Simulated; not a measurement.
## Bands by layer and vacuum level of bilayer H-MoS2

Aim: the bands that angle-resolved photoemission would see on bilayer H-MoS2, and the vacuum level.

From the literature, measured:
- Band energy, upper valence subband at Gamma (VB maximum), binding energy against Fermi level (approximate): 1.3 eV (ARPES; MBE-grown, nominal 1.4 ML, bilayer growth on graphene/Ir(111); 20 K; Mixed-thickness sample (1.4 ML total coverage); relative to the substrate-dependent Fermi level). “Narrow photoluminescence peak of epitaxial MoS2 on graphene/Ir(111)”, 2018, arxiv:1809.01886.
- Band energy, valence band maximum at Gamma relative to Fermi level, bilayer: -1.25 eV (ARPES; CVD bilayer flake transferred onto epitaxial graphene on SiC; 300 K; Referenced to the Fermi level, so depends on doping and band alignment with the graphene/SiC substrate). “Large area molybdenum disulphide- epitaxial graphene vertical Van der Waals heterostructures”, 2016, pmc:4894673.
- Band energy, shift of valence band maximum towards Fermi level from monolayer to bilayer: 0.15 eV (spatially resolved valence-band photoemission (XPEEM); APCVD-grown islands on graphite; 20 K; Difference between two island locations on HOPG, from angle-integrated spectra relative to Fermi level; measurement temperature not shown in the passage). “Inter-Layer Coupling Induced Valence Band Edge Shift in Mono- to Few-Layer MoS2”, 2017, pmc:5233980.

Main program and level: unnamed code; DFT, PBE, plane-wave PAW, default files, scalar-relativistic.

The database entry behind the starting cell differs from later determinations by our own check (about 0.3 % long), so it need not match the best structure at ambient conditions.

## 1. The structure

Symmetry: P6_3/mmc, No. 194, hexagonal system. Conventional cell: a = 3.169 Å, b = 3.169 Å, c = 12.324 Å, α = 90.00°, β = 90.00°, γ = 120.00°. Nearest to Mo lie 6 S at 2.41 Å. S has 3 Mo at 2.41 Å nearest. Farther neighbours and most contacts between anions are not listed.

## 2. The crystal that the slab is cut from

The crystal itself, as given and without relaxation, is the reference for what the surface changes.

File input.yaml:

```yaml
crystal:
  lattice:
    - [3.169, 0.0, 0.0]
    - [-1.5845, 2.7444345046, 0.0]
    - [0.0, 0.0, 12.324]
  atoms:
    - { symbol: Mo, position: [0.6666666667, 0.3333333333, 0.75] }
    - { symbol: Mo, position: [0.3333333333, 0.6666666667, 0.25] }
    - { symbol: S, position: [0.6666666667, 0.3333333333, 0.377] }
    - { symbol: S, position: [0.3333333333, 0.6666666667, 0.877] }
    - { symbol: S, position: [0.6666666667, 0.3333333333, 0.123] }
    - { symbol: S, position: [0.3333333333, 0.6666666667, 0.623] }
kpoints:
  mp_grid: { grid: [12, 12, 4] }
scf:
  occupations: { method: fermi_dirac, width: 0.02 }
  n_extra_bands: 12
hamiltonian:
  xc: pbe
  pseudopotentials: { kind: paw }
output:
  forces: true
  stress: true
  efg: { contact_densities: true }
  dos:
    projected: true
    de: 0.05
    e_range: [-30, 12]
    nscf_kmesh: { grid: [18, 18, 4] }
```

Command:

```sh
> dft run input.yaml --threads 2 --pin off --max-ram 4096MiB --backend cpu --events-out ev --progress --plain --runs-dir out
```

Numbers of over 12 decimals in the logs are rounded to 6 here.

What it wrote:

```text
scf.n_extra_bands = 12 over 26 filled bands (N_el = 52.0): the run solves 38 bands
Mo: output.efg is read without spin–orbit coupling, which moves field gradients at and beside such atoms by some per cent and up to a factor of two; PAW files take it under magnetization.noncollinear and magnetization.spin_orbit
Engine: dft, x86_64-unknown-linux-gnu
Pseudopotentials: kind: paw
Pseudopotential: Mo, paw, valence charge 14, recommended cutoff 420 eV (normal), Mo.paw
Pseudopotential: S, paw, valence charge 6, recommended cutoff 420 eV (normal), S.paw
Functional definition: PBE
  parameter kappa = 0.804
  parameter beta = 0.066725
  exchange = pbe_x(kappa = kappa, mu = beta*pi^2/3)
  correlation = pbe_c(beta = beta)
Crystal: 6 atoms, lattice volume = 107.183 Å³
Basis set: ecut = 420 eV, 2081 PW (Γ), exchange–correlation on 48×48×180 points (8 copies of the dense FFT grid, shifted against one another)
Bands: 38, of which v1, the nominal top of the filled ones, is band 26 counted from 1 (25 counted from 0)
Symmetry: 24 space group operations
Space group: P63/mmc (ITA 194), of the structure as read, at distance tolerance 4.8e-5 Å
k-points: 57 of 576
Non-local potential: Mo, projectors of the file, l = 0: 3, l = 1: 2, l = 2: 2, l = 3: 1
Non-local potential: S, projectors of the file, l = 0: 2, l = 1: 2, l = 2: 2
PAW form: soft (Blöchl's): semilocal exchange-correlation on the pseudo side does not see the compensation charge
PAW one-centre angular grid: Mo, 590 points (default); XC on 64 Gauss nodes
PAW one-centre angular grid: S, 110 points (default); XC on 64 Gauss nodes
Initial density: superposition of atomic densities (neutral atoms: chi_scale 0, normalization atom), corrected by the library's trained network
Initial wavefunctions: pseudopotential atomic-orbital guess
Functional: x = pbe(κ = 0.804, μ = 0.219515), c = pbe(β = 0.066725)
SCF iter   1: F=—  HF=-13525.527620 eV  |F-HF|=—  |Δ(HF+E_count)|=         —  Δρ=5.48e-3  dr2=7.72e-3  ethr=1.77e-3  ⟨swp⟩=6.6  Hψ=9775  notcnv=0  defer=14
preconditioner: auto → Resta (q_TF=auto, 2.418 Å⁻¹)  ε∞=5.8  [insulator: Δε(μ)=0.887 eV  Ē_g=9.782 eV  σ=0.020 eV  W_gap=1.00  n_scr=26 (ndim 8)  ℏωp=21.5 eV  f_vac=0.016  D(μ)=0.00/eV (n_scr^D=0)  ε∞_Penn≈5.8]
SCF iter   2: F=—  HF=-13525.536448 eV  |F-HF|=—  |Δ(HF+E_count)|=   8.83e-3  Δρ=3.12e-3  dr2=2.44e-3  ethr=1.48e-5  ⟨swp⟩=2.0  Hψ=4079  notcnv=0  defer=228
SCF iter   3: F=—  HF=-13525.541331 eV  |F-HF|=—  |Δ(HF+E_count)|=   4.88e-3  Δρ=9.82e-4  dr2=2.45e-3  ethr=4.69e-6  ⟨swp⟩=2.1  Hψ=3292  notcnv=0  defer=228
SCF iter   4: F=—  HF=-13525.541076 eV  |F-HF|=—  |Δ(HF+E_count)|=   2.56e-4  Δρ=1.32e-4  dr2=2.27e-5  ethr=4.69e-6  ⟨swp⟩=1.8  Hψ=2110  notcnv=0  defer=228
SCF iter   5: F=—  HF=-13525.541214 eV  |F-HF|=—  |Δ(HF+E_count)|=   1.39e-4  Δρ=6.23e-5  dr2=3.35e-6  ethr=4.37e-8  ⟨swp⟩=2.1  Hψ=2652  notcnv=0  defer=228
SCF iter   6: F=—  HF=-13525.541218 eV  |F-HF|=—  |Δ(HF+E_count)|=   3.35e-6  Δρ=9.95e-6  dr2=1.67e-7  ethr=6.44e-9  ⟨swp⟩=2.0  Hψ=2768  notcnv=0  defer=228
SCF iter   7: F=-13525.541218 eV  HF=-13525.541218 eV  |F-HF|=8.41e-9  |Δ(HF+E_count)|=   4.71e-8  Δρ=3.03e-6  dr2=1.99e-8  ethr=1.92e-10  ⟨swp⟩=9.8  Hψ=8971  notcnv=0
SCF 1 converged in 7 iterations: F = -13525.541218 eV  dr2 = 1.99e-8
  greatest PAW one-centre occupation: 0.998 electrons in one spin orbital (limit 2), on the Mo atom at site 1 (counted from 0), in its partial waves of l = 0
NSCF: frozen V_eff on 111 k-points
SCF converged after 7 iterations
Free energy (F): -13525.541218 eV
Harris-Foulkes:  -13525.541218 eV  (|F-HF|=8.41e-9)
Internal energy: -13525.541218 eV  (E = F + TS)
E sigma→0 (E₀):  -13525.541218 eV
Fermi energy:    11.322262 eV
--- Per-component energies (eV) ---
  E_band       = -312.454384
  E_kinetic    = 1312.076496
  E_local      = -3923.156329  (includes V_loc(G=0)·N_el)
  E_nonlocal   = 398.372728
  E_hartree    = 1508.569499
  E_xc         = -757.134785
  E_vxc        = -810.201694  (∫ρ·V_xc dr)
  E_paw        = -8803.052463  (= ΣΔE_a)
  E_vpaw       = -306.676376  (= ΣTr[D̂ρ^β])
  E_aug_tail   = 0.000083  (compensation charges beyond the density's cutoff)
  E_ewald      = -3261.216446
  E_smearing   = -0.000000  (= −TS)
  E_closure    = -0.000000  (closes the sum)
  Σ components = -13525.541218   (vs F -13525.541218, Δ=0.00e0)
--- Forces (eV/Å), atoms counted from 1 ---
  atom   1  Mo    -0.00000000     0.00000000     0.00000000
  atom   2  Mo     0.00000000    -0.00000000     0.00000000
  atom   3  S      0.00000000    -0.00000000    -0.06527217
  atom   4  S      0.00000000     0.00000000    -0.06527217
  atom   5  S      0.00000000    -0.00000000     0.06527217
  atom   6  S      0.00000000     0.00000000     0.06527217
  max |Σ_I F_I| component: 1.27e-17 eV/Å
--- Stress (GPa, compression-positive) ---
        1.850194       0.000000       0.000000
        0.000000       1.850194      -0.000000
        0.000000      -0.000000       2.264902
  P = ⅓ Tr σ = 1.9884 GPa (19.884 kbar)
--- PAW observables at the nuclei: V_zz in 10²¹ V/m², potentials from the cell's mean, atoms counted from 1 ---
  atom   1  Mo V_zz =    -7.533648   η = 0.0000   by run symmetry: allowed
            electrostatic potential = -6351.101958 V   contact ρ = 595254.624950 e/Å³
  atom   2  Mo V_zz =    -7.533648   η = 0.0000   by run symmetry: allowed
            electrostatic potential = -6351.101958 V   contact ρ = 595254.624950 e/Å³
  atom   3  S  V_zz =    -5.238774   η = 0.0000   by run symmetry: allowed
            electrostatic potential = -1636.667855 V   contact ρ = 19771.442545 e/Å³
  atom   4  S  V_zz =    -5.238774   η = 0.0000   by run symmetry: allowed
            electrostatic potential = -1636.667855 V   contact ρ = 19771.442545 e/Å³
  atom   5  S  V_zz =    -5.238774   η = 0.0000   by run symmetry: allowed
            electrostatic potential = -1636.667855 V   contact ρ = 19771.442545 e/Å³
  atom   6  S  V_zz =    -5.238774   η = 0.0000   by run symmetry: allowed
            electrostatic potential = -1636.667855 V   contact ρ = 19771.442545 e/Å³
--- Band table (eV; the first three rows and the last of 57) ---
  k-point 0: bands = [... 22 lower, 8.7671, 9.7121, 9.7501, 10.8973, 12.9944, 12.9944, 13.0225, 13.0225, ... 8 higher]
  k-point 1: bands = [... 22 lower, 8.7603, 9.0607, 10.2659, 10.8335, 12.9951, 12.9951, 13.0123, 13.0123, ... 8 higher]
  k-point 2: bands = [... 22 lower, 8.7438, 8.7438, 10.6308, 10.6308, 12.9998, 12.9998, 12.9998, 12.9998, ... 8 higher]
  k-point 56: bands = [... 22 lower, 8.0259, 8.0259, 10.2004, 10.2004, 11.9460, 11.9460, 13.1986, 13.1986, ... 8 higher]
```

The job ended after 23 s (2 threads of Intel Xeon Platinum 8175M at 2.50GHz (Skylake/Cascade Lake), shared host; peak memory 0.58 GiB).

This step gave:

```
free energy                                    : -13525.5412 eV
Fermi energy                                   : 11.32 eV
symmetry operations                            : 24
pressure                                       : 1.988 GPa
gap on the k-mesh                              : 0.8845 eV
zero of energy                                 : valence-band maximum
share of occupied states in no projected shell : 0.0107 of the occupied states in the window
```

The DOS has structure finer than the step of the table below, so its rows give means over 1 eV, whole bins alone (the curve runs from -16.4 to 6.70 eV). Peaks (eV: height): total -12.7: 11.1, -3.8: 9.89, 1.6: 10.6, 2.1: 11.5; S 3p -6.0: 5.17, -3.8: 5.77, -2.6: 5.98, 2.1: 4.45; Mo 4d -3.8: 3.74, -1.5: 4.69, 1.6: 7.69, 2.1: 6.31; S 3s -12.7: 8.91; Mo 5p* -2.6: 0.190, 2.1: 0.451.

* holds the states left over by the projection beside any projected weight of its own. Table of DOS by E, zero at the valence-band maximum; means over each step; values in states/eV/cell:

```csv
E (eV),total,S 3p,Mo 4d,S 3s,Mo 5p*,Mo 5s
-15,0.321,0.00638,0.00178,0.183,8.9e-4,0.128
-14,1.43,0.0566,0.0411,0.988,0.0138,0.330
-13,6.25,0.157,0.788,5.08,0.0552,0.158
-12,0,0,0,0,0,0
-11,0,0,0,0,0,0
-10,0,0,0,0,0,0
-9,0,0,0,0,0,0
-8,0,0,0,0,0,0
-7,0.177,0.116,0.0420,0.00633,0.00224,0.0102
-6,4.95,3.11,1.51,0.101,0.0732,0.162
-5,3.67,2.35,0.994,0.187,0.0624,0.0814
-4,5.95,3.59,1.93,0.236,0.103,0.101
-3,4.77,2.88,1.67,0.102,0.0955,0.0175
-2,4.81,3.45,1.13,0.0978,0.108,0.0222
-1,3.54,1.19,2.19,0.0527,0.0740,0.0301
0,0.127,0.0497,0.0685,0.00620,0.00158,6.2e-4
1,1.87,0.550,1.21,0.0323,0.0619,0.0229
2,7.91,2.67,4.73,0.148,0.274,0.0845
3,3.95,1.67,1.93,0.135,0.209,0.00742
4,2.27,0.958,1.06,0.142,0.103,0.00309
5,0.0406,0.00227,0.00133,4.1e-4,0.0167,0.0198
6,1.45,0.0990,0.0416,0.0599,0.798,0.447
```

Maxima picked by a test of local sharpness, so broad peaks and shoulders can be missing; peaks within 0.45 eV of a curve's cut are left out. Valence peaks, by row:

```csv
photon energy (eV),binding energy (eV),height (% of the maximum within 13 eV),main shell,its share (%)
60,12.93,52.83,S 3s,81.5
60,5.776,70.36,S 3p,59.27
60,3.776,93,S 3p,55.89
60,2.526,100,S 3p,62.96
60,1.376,92.82,Mo 4d,62.84
250,12.93,53.16,S 3s,80.04
250,5.776,70.79,S 3p,55.33
250,3.776,94.07,S 3p,51.89
250,2.576,100,S 3p,58.2
250,1.376,97.33,Mo 4d,66.59
1487,12.93,95.29,S 3s,86.81
1487,5.776,62.68,Mo 4d,57.16
1487,3.776,85.17,Mo 4d,60.55
1487,2.576,86.18,Mo 4d,54.98
1487,1.376,100,Mo 4d,79.04
5415,12.98,100,S 3s,94.01
5415,5.776,26.51,Mo 4d,46.97
5415,4.426,35.61,Mo 4d,38.32
5415,3.826,35.14,Mo 4d,50.43
5415,2.576,35.1,Mo 4d,46.9
5415,1.376,38.08,Mo 4d,72.12
```

The spectra weight each projected shell by its atomic cross section (Dirac–Hartree–Slater) and angular factor, for unpolarised light with the analyser at 54.7° from the beam. Broadening, on top of any smearing of the DOS itself: a Gaussian of 0.3 eV and a Lorentzian of 0.1 eV plus 0.08 times the binding energy (full widths), Fermi edge at 77 K. Curves are cut 10 eV under the photon energy, above any shell that the free atom's threshold puts out of reach, or at the lower edge of the window: 16.4 eV at 60 eV, 16.4 eV at 250 eV, 16.4 eV at 1486.7 eV and 16.4 eV at 5414.7 eV. Dipole terms alone, which is rough above 3 keV; no background, satellites or final-state effects.

Share of each shell in the spectrum's area (%), by photon energy:

```csv
shell,60 eV,250 eV,1486.7 eV,5414.7 eV
Mo 5s,0.3,0.4,1.1,3.7
Mo 4d,35.3,38.8,43.2,23.5
S 3s,19.6,19.2,34.0,60.5
S 3p,44.8,41.6,21.5,12.0
```

Cross sections used, in Mb an electron:

```csv
shell,60 eV,250 eV,1486.7 eV,5414.7 eV
Mo 5s,0.023,0.0041,2.2e-4,1.8e-5
Mo 4d,0.24,0.040,8.4e-4,1.1e-5
S 3s,0.19,0.029,9.8e-4,4.3e-5
S 3p,0.18,0.026,2.5e-4,3.5e-6
```

(Part 1 of 3 ends here.)

[Logs are printed without paths, hosts, clocks, repeated set-up lines and the standing remarks that a program may print on its own settings, such as how far it seeks lower states.]

[Hosts, paths, dates, database ids (printed as entryN), source tags and the programs' standing remarks are cut or masked in the printed files.]

[Maps of the electrostatic potential energy from the program leave out the sawtooth potential of an applied field or a dipole correction, so their vacuum need not be flat; work functions include it.]
